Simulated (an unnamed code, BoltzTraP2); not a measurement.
# How the level of theory moves the band edges of SnSe

Aim: how much do the gap and the masses of SnSe depend on the level of theory, and what does each level cost?

Main program and level: unnamed code; DFT PBEsol, scalar-relativistic, plane waves, PAW, in the first sound run; inputs show where later runs differ.

**What experiment says.**

For SnSe, orthorhombic Pnma (mechanically alloyed and spark plasma sintered polycrystal), “Electrical Transport and Thermoelectric Properties of SnSe–SnTe Solid Solution” (2019, pmc:6926679) gives, by UV-Vis-NIR reflectance spectroscopy: band gap (indirect optical gap from Tauc extrapolation) 0.88 eV [Tauc extrapolation on polycrystalline sample; text gives the indirect relation (exponent …].

Most raw output is cut from this account.

The database entry behind the starting cell differs from later determinations by our own check (an axis about 0.9 % long against later determinations), so it need not match the best structure at ambient conditions.

## Step 1: The starting structure

The structure is orthorhombic, space group Pnma (No. 62). The conventional cell has a = 11.420 Å, b = 4.190 Å, c = 4.460 Å, α = 90.00°, β = 90.00°, γ = 90.00°. Nearest to Sn lie 5 Se at 2.69 to 3.32 Å. Nearest to Se lie 5 Sn at 2.69 to 3.32 Å. Farther neighbours and most contacts between anions are not listed.

## Step 2: Run at the given cell

The cell keeps its given size, so that the results do not carry the functional's error in volume. The ions relax in it.

Input file input.yaml:

```yaml
crystal:
  lattice:
    - [11.42, 0.0, 0.0]
    - [0.0, 4.19, 0.0]
    - [0.0, 0.0, 4.46]
  atoms:
    - { symbol: Sn, position: [0.123, 0.25, 0.091] }
    - { symbol: Sn, position: [0.377, 0.75, 0.591] }
    - { symbol: Sn, position: [0.623, 0.25, 0.409] }
    - { symbol: Sn, position: [0.877, 0.75, 0.909] }
    - { symbol: Se, position: [0.357, 0.25, 0.016] }
    - { symbol: Se, position: [0.143, 0.75, 0.516] }
    - { symbol: Se, position: [0.857, 0.25, 0.484] }
    - { symbol: Se, position: [0.643, 0.75, 0.984] }
kpoints:
  mp_grid: { grid: [4, 6, 6] }
hamiltonian:
  xc: pbesol
scf:
  occupations: { method: gaussian, width: 0.02 }
output:
  forces: true
  stress: true
  eigenvalues: true
  populations: true
  write_density: true
  write_potential: true
  elf: true
  volumetric_format: npy
relax:
  adjacent_minimum: "off"
  f_tol: 0.001
  max_steps: 60
```

Command:

```bash
> dft run input.yaml --threads 4 --pin off --max-ram 16384MiB --backend cpu --events-out ev --progress --plain --runs-dir out
```

The job ended after 64 s (4 threads of Arm Neoverse V2, shared host; peak memory 1 GiB).

The steps of the relaxation:

| step | energy less that of the first step (eV) | largest force component (eV/Å) |
| --- | --- | --- |
| 1 | 0.0000 | 0.2293 |
| 2 | -0.0237 | 0.0799 |
| 3 | -0.0313 | 0.0500 |
| 4 | -0.0328 | 0.0146 |
| 5 | -0.0330 | 0.0033 |
| 6 | -0.0330 | 0.0003 |

The run keeps the 8 symmetry operations that it works with, so distortions that break them were not tested.

The atoms that moved most (Å):

| atom | dx | dy | dz | length |
| --- | --- | --- | --- | --- |
| Sn3 | -0.060 | 0.000 | -0.076 | 0.097 |
| Sn1 | -0.060 | 0.000 | 0.076 | 0.097 |
| Sn4 | 0.060 | 0.000 | -0.076 | 0.097 |
| Sn2 | 0.060 | 0.000 | 0.076 | 0.097 |
| Se8 | -0.002 | 0.000 | -0.022 | 0.022 |
| Se6 | -0.002 | 0.000 | 0.022 | 0.022 |
| Se5 | 0.002 | 0.000 | 0.022 | 0.022 |
| Se7 | 0.002 | 0.000 | -0.022 | 0.022 |

This step gave:

```
free energy                         : -45499.4324 eV
pressure                            : -0.9718 GPa
energy per atom                     : -5687.4291 eV
volume per atom                     : 26.68 Å³/atom
VBM k                               : 0, 0, 0.3333
CBM k                               : 0, 0.3333, 0
gap on the ground-state mesh        : 0.4776 eV
direct gap on the ground-state mesh : 0.6925 eV
```

The relaxation ends 4.1 meV an atom lower, with a largest force component of 3.4e-4 eV/Å.

## Step 3: Curvature at the band edges

The curvature is taken from levels at small steps around each extremum, in 13 directions and at two step lengths.

Input file input.yaml:

```yaml
crystal:
  lattice:
    - [11.42, 0.0, 0.0]
    - [0.0, 4.19, 0.0]
    - [0.0, 0.0, 4.46]
  atoms:
    - { symbol: Sn, position: [0.1177873131, 0.25, 0.1081147468] }
    - { symbol: Sn, position: [0.3822126869, 0.75, 0.6081147468] }
    - { symbol: Sn, position: [0.6177873131, 0.25, 0.3918852532] }
    - { symbol: Sn, position: [0.8822126869, 0.75, 0.8918852532] }
    - { symbol: Se, position: [0.3571540026, 0.25, 0.0209364519] }
    - { symbol: Se, position: [0.1428459974, 0.75, 0.5209364519] }
    - { symbol: Se, position: [0.8571540026, 0.25, 0.4790635481] }
    - { symbol: Se, position: [0.6428459974, 0.75, 0.9790635481] }
kpoints:
  mp_grid: { grid: [4, 6, 6] }
hamiltonian:
  xc: pbesol
scf:
  occupations: { method: gaussian, width: 0.01 }
  n_extra_bands: 14
output:
  eigenvalues: true
  eigenstates:
    kpoints:
      - [0.0, 0.323941861, 0.0]
      - [0.014540396, 0.323941861, 0.0]
      - [0.0, 0.329276735, 0.0]
      - [0.0, 0.323941861, 0.005678648]
      - [0.010281612, 0.327714186, 0.0]
      - [0.010281612, 0.320169536, 0.0]
      - [0.010281612, 0.323941861, 0.004015411]
      - [0.010281612, 0.323941861, -0.004015411]
      [... 257 more points cut here ...]
checkpoint:
  read: start.run
  write: ck
  compress: false
  write_wavefunctions: false
  write_every: 100000
```

Elapsed: 50 s, on 4 threads; peak memory 2 GiB; 3.3 min of CPU time.

This step gave:

```yaml
gap: 0.4677 eV
least_direct_gap_at_the_extrema: 0.6422 eV
```

Principal masses from central differences at 0.008 and 0.03 1/Å; none where several bands meet, where no mass tensor could be fitted or where the gap at the point is too small for a parabola. Band extrema:

| band | point | k1 | k2 | k3 | valleys in the zone | degeneracy | E - E_VBM (eV) | direct gap there (eV) | m1 (m_e) | m2 (m_e) | m3 (m_e) | DOS mass of one valley (m_e) | conductivity mass (m_e) | non-parabolicity (1/eV) |
| --- | --- | --- | --- | --- | --- | --- | --- | --- | --- | --- | --- | --- | --- | --- |
| conduction | Γ-Y 0.65 | 0 | 0.3239 | 0 | 2 | 1 | 0.4677 | 0.6422 | 0.0888 | 0.148 | 5.09 | 0.406 | 0.165 | 0.22 |
| conduction | (0,0.35,0.24) | 0 | 0.3488 | 0.2391 | 4 | 1 | 0.654 | 1.286 | 0.0914 | 0.112 | 3.18 | 0.319 | 0.148 | 0.7 |
| conduction | Γ-Z 0.14 | 0 | 0 | 0.0687 | 2 | 1 | 0.7088 | 1.293 | 0.0653 | 0.967 | 2.67 | 0.552 | 0.179 | 0.44 |
| valence | Γ-Z 0.68 | 0 | 0 | 0.3385 | 2 | 1 | 0 | 0.7826 | 0.146 | 0.332 | 0.449 | 0.279 | 0.248 | - |
| valence | Γ-Y 0.61 | 0 | 0.3048 | 0 | 2 | 1 | -0.1383 | 0.6435 | 0.0942 | 0.194 | 0.197 | 0.153 | 0.144 | 1.4 |

The refined gap is 0.468 eV, 10 meV under the value on the ground-state mesh, which misses an extremum.

## Step 4: Ground state, PBE with spin–orbit coupling

This step: DFT PBE, spin-orbit coupling, plane waves, PAW (unnamed code).

input.yaml, the sections that differ from step 3:

```yaml
hamiltonian:
  xc: pbe
  pseudopotentials: { kind: paw_fr }
scf:
  occupations: { method: gaussian, width: 0.01 }
output:
  forces: true
  stress: true
  eigenvalues: true
  populations: true
magnetization:
  noncollinear: true
  spin_orbit: true
# crystal, kpoints: as in step 3
# checkpoint: removed
```

Wall time 1.8 min (4 threads); peak memory 3.2 GiB; 7.2 min of CPU time.

This step gave:

- free energy: -45985.8040 eV
- pressure: 1.966 GPa
- energy per atom: -5748.2255 eV
- gap on the ground-state mesh: 0.5081 eV
- direct gap on the ground-state mesh: 0.7246 eV

At this level the gap is 0.51 eV on the k-mesh of the self-consistent run, which can miss the band edges.

## Step 5: Effective masses, PBE with spin–orbit coupling

input.yaml, the sections that differ from step 4:

```yaml
scf:
  occupations: { method: gaussian, width: 0.01 }
  n_extra_bands: 28
output:
  eigenvalues: true
  eigenstates:
    kpoints:
      - [0.0, 0.323530148, 0.0]
      - [0.014540396, 0.323530148, 0.0]
      - [0.0, 0.328865022, 0.0]
      - [0.0, 0.323530148, 0.005678648]
      - [0.010281612, 0.327302473, 0.0]
      - [0.010281612, 0.319757822, 0.0]
      - [0.010281612, 0.323530148, 0.004015411]
      - [0.010281612, 0.323530148, -0.004015411]
      [... 257 more points cut here ...]
checkpoint:
  read: start.run
  write: ck
  compress: false
  write_wavefunctions: false
  write_every: 100000
# crystal, kpoints, hamiltonian, magnetization: as in step 4
```

The job ended after 14 min (4 threads; peak memory 7.3 GiB).

This step gave:

* gap: 0.4983 eV
* valence splittings: 0.5613, 0.7373 eV below the top, at the valence-band maximum
* least direct gap at the extrema: 0.6735 eV

Principal masses from central differences at 0.008 and 0.03 1/Å; none where several bands meet, where no mass tensor could be fitted or where the gap at the point is too small for a parabola. Band extrema:

| band | point | k1 | k2 | k3 | valleys in the zone | degeneracy | E - E_VBM (eV) | direct gap there (eV) | m1 (m_e) | m2 (m_e) | m3 (m_e) | DOS mass of one valley (m_e) | conductivity mass (m_e) | non-parabolicity (1/eV) |
| --- | --- | --- | --- | --- | --- | --- | --- | --- | --- | --- | --- | --- | --- | --- |
| conduction | Γ-Y 0.65 | 0 | 0.3235 | 0 | 2 | 2 | 0.4983 | 0.6735 | 0.0967 | 0.151 | 1.39 | 0.273 | 0.17 | 0.42 |
| conduction | (0,0.35,0.24) | 0 | 0.351 | 0.2375 | 4 | 2 | 0.686 | 1.32 | 0.0951 | 0.117 | 3.5 | 0.339 | 0.155 | 0.69 |
| conduction | Γ-Z 0.14 | 0 | 0 | 0.0725 | 2 | 2 | 0.7182 | 1.286 | 0.0672 | 0.991 | 2.56 | 0.554 | 0.184 | 0.46 |
| valence | Γ-Z 0.67 | 0 | 0 | 0.3365 | 2 | 2 | 0 | 0.7898 | 0.151 | 0.329 | 0.389 | 0.269 | 0.246 | - |
| valence | Γ-Y 0.60 | 0 | 0.3005 | 0 | 2 | 2 | -0.1395 | 0.6858 | 0.107 | 0.185 | 0.204 | 0.159 | 0.153 | 1.4 |

The gap goes from 0.47 eV at the first level to 0.50 eV.

## Step 6: Ground state, BLYP

This step: DFT BLYP, scalar-relativistic, plane waves, PAW (unnamed code).

input.yaml, the sections that differ from step 5:

```yaml
hamiltonian:
  xc: blyp
scf:
  occupations: { method: gaussian, width: 0.01 }
output:
  forces: true
  stress: true
  eigenvalues: true
  populations: true
# crystal, kpoints: as in step 5
# magnetization: removed
# checkpoint: removed
```

Run time: 12 s. Hardware: 4 threads; peak memory 0.98 GiB.

This step gave:

```
free energy                         : -46086.0868 eV
pressure                            : 6.103 GPa
energy per atom                     : -5760.7609 eV
gap on the ground-state mesh        : 0.6497 eV
direct gap on the ground-state mesh : 0.8638 eV
```

For the gap on the ground-state mesh, step 4 gave 0.508 eV; this run, with BLYP and no spin-orbit, gives 0.650 eV.

## Step 7: Effective masses, BLYP

input.yaml, the sections that differ from step 6:

```yaml
scf:
  occupations: { method: gaussian, width: 0.01 }
  n_extra_bands: 14
output:
  eigenvalues: true
  eigenstates:
    kpoints:
      - [0.0, 0.335319504, 0.0]
      - [0.014540396, 0.335319504, 0.0]
      - [0.0, 0.340654377, 0.0]
      - [0.0, 0.335319504, 0.005678648]
      - [0.010281612, 0.339091829, 0.0]
      - [0.010281612, 0.331547178, 0.0]
      - [0.010281612, 0.335319504, 0.004015411]
      - [0.010281612, 0.335319504, -0.004015411]
      [... 257 more points cut here ...]
checkpoint:
  read: start.run
  write: ck
  compress: false
  write_wavefunctions: false
  write_every: 100000
# crystal, kpoints, hamiltonian: as in step 6
```

It took 51 s on 4 threads; peak memory 2 GiB.

This step gave:

```yaml
gap: 0.6441 eV
least_direct_gap_at_the_extrema: 0.8701 eV
```

Principal masses from central differences at 0.008 and 0.03 1/Å; none where several bands meet, where no mass tensor could be fitted or where the gap at the point is too small for a parabola. Band extrema:

| band | point | k1 | k2 | k3 | valleys in the zone | degeneracy | E - E_VBM (eV) | direct gap there (eV) | m1 (m_e) | m2 (m_e) | m3 (m_e) | DOS mass of one valley (m_e) | conductivity mass (m_e) | non-parabolicity (1/eV) |
| --- | --- | --- | --- | --- | --- | --- | --- | --- | --- | --- | --- | --- | --- | --- |
| conduction | Γ-Y 0.67 | 0 | 0.3353 | 0 | 2 | 1 | 0.6441 | 0.8708 | 0.121 | 0.16 | 1.29 | 0.292 | 0.196 | - |
| conduction | (0,0.34,0.25) | 0 | 0.3387 | 0.2452 | 4 | 1 | 0.8187 | 1.434 | 0.1 | 0.127 | 3.04 | 0.338 | 0.165 | 0.65 |
| conduction | Γ | 0 | 0 | 0 | 1 | 1 | 0.8497 | 1.433 | - | - | - | - | - | - |
| valence | Γ-Z 0.69 | 0 | 0 | 0.3451 | 2 | 1 | 0 | 0.9547 | 0.176 | 0.322 | 0.541 | 0.313 | 0.282 | - |
| valence | Γ-Y 0.62 | 0 | 0.3094 | 0 | 2 | 1 | -0.1813 | 0.8701 | 0.131 | 0.209 | 0.24 | 0.187 | 0.181 | - |

The gap goes from 0.47 eV at the first level to 0.64 eV.

## Step 8: Self-consistent run, r2SCAN

The same cell under r2SCAN, with the cutoff that its files recommend.

This step: DFT r2SCAN, scalar-relativistic, plane waves, PAW (unnamed code).

input.yaml, the sections that differ from step 7:

```yaml
hamiltonian:
  xc: r2scan
scf:
  occupations: { method: gaussian, width: 0.01 }
output:
  forces: true
  stress: true
  eigenvalues: true
  populations: true
  write_density: true
  write_potential: true
  elf: true
  volumetric_format: npy
# crystal, kpoints: as in step 7
# checkpoint: removed
```

Run time: 28 s. Hardware: 4 threads; peak memory 1.6 GiB.

Numbers from this step:

```
free energy                         : -46070.6239 eV
pressure                            : 0.8808 GPa
energy per atom                     : -5758.8280 eV
gap on the ground-state mesh        : 0.8268 eV
direct gap on the ground-state mesh : 1.021 eV
```

For the gap on the ground-state mesh, step 6 gave 0.650 eV; this run, with r2SCAN and cutoff 500 eV, gives 0.827 eV.

## Step 9: Effective masses, r2SCAN

input.yaml, the sections that differ from step 8:

```yaml
scf:
  occupations: { method: gaussian, width: 0.01 }
  n_extra_bands: 14
output:
  eigenvalues: true
  eigenstates:
    kpoints:
      - [0.0, 0.326335056, 0.0]
      - [0.014540396, 0.326335056, 0.0]
      - [0.0, 0.331669929, 0.0]
      - [0.0, 0.326335056, 0.005678648]
      - [0.010281612, 0.330107381, 0.0]
      - [0.010281612, 0.32256273, 0.0]
      - [0.010281612, 0.326335056, 0.004015411]
      - [0.010281612, 0.326335056, -0.004015411]
      [... 257 more points cut here ...]
checkpoint:
  read: start.run
  write: ck
  compress: false
  write_wavefunctions: false
  write_every: 100000
# crystal, kpoints, hamiltonian: as in step 8
```

It took 94 s on 4 threads; peak memory 2.8 GiB; 6.3 min of CPU time.

Numbers from this step:

```yaml
gap: 0.8226 eV
least_direct_gap_at_the_extrema: 0.9907 eV
```

Principal masses from central differences at 0.008 and 0.03 1/Å; none where several bands meet, where no mass tensor could be fitted or where the gap at the point is too small for a parabola. Band extrema:

| band | point | k1 | k2 | k3 | valleys in the zone | degeneracy | E - E_VBM (eV) | direct gap there (eV) | m1 (m_e) | m2 (m_e) | m3 (m_e) | DOS mass of one valley (m_e) | conductivity mass (m_e) | non-parabolicity (1/eV) |
| --- | --- | --- | --- | --- | --- | --- | --- | --- | --- | --- | --- | --- | --- | --- |
| conduction | Γ-Y 0.65 | 0 | 0.3263 | 0 | 2 | 1 | 0.8226 | 0.9907 | - | - | - | - | - | - |
| conduction | Γ | 0 | 0 | 0 | 1 | 1 | 0.9645 | 1.609 | - | - | - | - | - | - |
| conduction | (0,0.34,0.25) | 0 | 0.3421 | 0.2471 | 4 | 1 | 1.001 | 1.689 | 0.102 | 0.131 | 2.75 | 0.333 | 0.169 | 0.56 |
| valence | Γ-Z 0.67 | 0 | 0 | 0.3356 | 2 | 1 | 0 | 1.147 | 0.159 | 0.311 | 0.402 | 0.271 | 0.25 | - |
| valence | Γ-Y 0.60 | 0 | 0.3006 | 0 | 2 | 1 | -0.1283 | 1.001 | 0.13 | 0.207 | 0.211 | 0.178 | 0.174 | - |

The gap goes from 0.47 eV at the first level to 0.82 eV.

## Step 10: Ground state, PBE

The same cell under PBE, so that only the level of theory changes.

This step: DFT PBE, scalar-relativistic, plane waves, PAW (unnamed code).

input.yaml, the sections that differ from step 9:

```yaml
hamiltonian:
  xc: pbe
scf:
  occupations: { method: gaussian, width: 0.01 }
output:
  forces: true
  stress: true
  eigenvalues: true
  populations: true
# crystal, kpoints: as in step 9
# checkpoint: removed
```

The job ended after 12 s (4 threads; peak memory 0.98 GiB; 47 s of CPU time).

This step gave:

```yaml
free_energy: -45976.6034 eV
pressure: 1.983 GPa
energy_per_atom: -5747.0754 eV
gap_on_the_ground_state_mesh: 0.5355 eV
direct_gap_on_the_ground_state_mesh: 0.7389 eV
```

Against step 6 (now PBE), the gap on the ground-state mesh goes from 0.650 to 0.536 eV, the pressure goes from 6.10 GPa to 1.98 GPa and the direct gap on the ground-state mesh goes from 0.864 eV to 0.739 eV.

## Step 11: Curvature at the band edges, PBE

input.yaml, the sections that differ from step 10:

```yaml
scf:
  occupations: { method: gaussian, width: 0.01 }
  n_extra_bands: 14
output:
  eigenvalues: true
  eigenstates:
    kpoints:
      - [0.0, 0.325349568, 0.0]
      - [0.014540396, 0.325349568, 0.0]
      - [0.0, 0.330684442, 0.0]
      - [0.0, 0.325349568, 0.005678648]
      - [0.010281612, 0.329121894, 0.0]
      - [0.010281612, 0.321577243, 0.0]
      - [0.010281612, 0.325349568, 0.004015411]
      - [0.010281612, 0.325349568, -0.004015411]
      [... 257 more points cut here ...]
checkpoint:
  read: start.run
  write: ck
  compress: false
  write_wavefunctions: false
  write_every: 100000
# crystal, kpoints, hamiltonian: as in step 10
```

Elapsed: 57 s, on 4 threads; peak memory 2 GiB; 3.8 min of CPU time.

This step gave:

| Item | Value |
| --- | --- |
| free energy | -45976.6035 eV |
| gap | 0.5285 eV |
| least direct gap at the extrema | 0.6999 eV |

Principal masses from central differences at 0.008 and 0.03 1/Å; none where several bands meet, where no mass tensor could be fitted or where the gap at the point is too small for a parabola. Band extrema:

| band | point | k1 | k2 | k3 | valleys in the zone | degeneracy | E - E_VBM (eV) | direct gap there (eV) | m1 (m_e) | m2 (m_e) | m3 (m_e) | DOS mass of one valley (m_e) | conductivity mass (m_e) | non-parabolicity (1/eV) |
| --- | --- | --- | --- | --- | --- | --- | --- | --- | --- | --- | --- | --- | --- | --- |
| conduction | Γ-Y 0.65 | 0 | 0.3253 | 0 | 2 | 1 | 0.5285 | 0.6999 | 0.0955 | 0.152 | 3.03 | 0.353 | 0.172 | 0.23 |
| conduction | (0,0.35,0.24) | 0 | 0.3471 | 0.2408 | 4 | 1 | 0.715 | 1.348 | 0.0947 | 0.117 | 3.14 | 0.326 | 0.154 | 0.69 |
| conduction | Γ-Z 0.12 | 0 | 0 | 0.0615 | 2 | 1 | 0.7587 | 1.346 | 0.0668 | 0.969 | 3.37 | 0.602 | 0.184 | 0.44 |
| valence | Γ-Z 0.68 | 0 | 0 | 0.3384 | 2 | 1 | 0 | 0.8483 | 0.151 | 0.333 | 0.446 | 0.282 | 0.253 | - |
| valence | Γ-Y 0.61 | 0 | 0.305 | 0 | 2 | 1 | -0.1347 | 0.7025 | 0.102 | 0.199 | 0.204 | 0.161 | 0.152 | 1.4 |

The gap goes from 0.47 eV at the first level to 0.53 eV.

[end of part 1 of 2]

[Launcher and loader lines and one remark on files are left out of these logs.]

[Logs are printed without paths, hosts, clocks, repeated set-up lines and the standing remarks that a program may print on its own settings, such as how far it seeks lower states.]

[Hosts, paths, dates, database ids (printed as entryN), source tags and the programs' standing remarks are cut or masked in the printed files.]
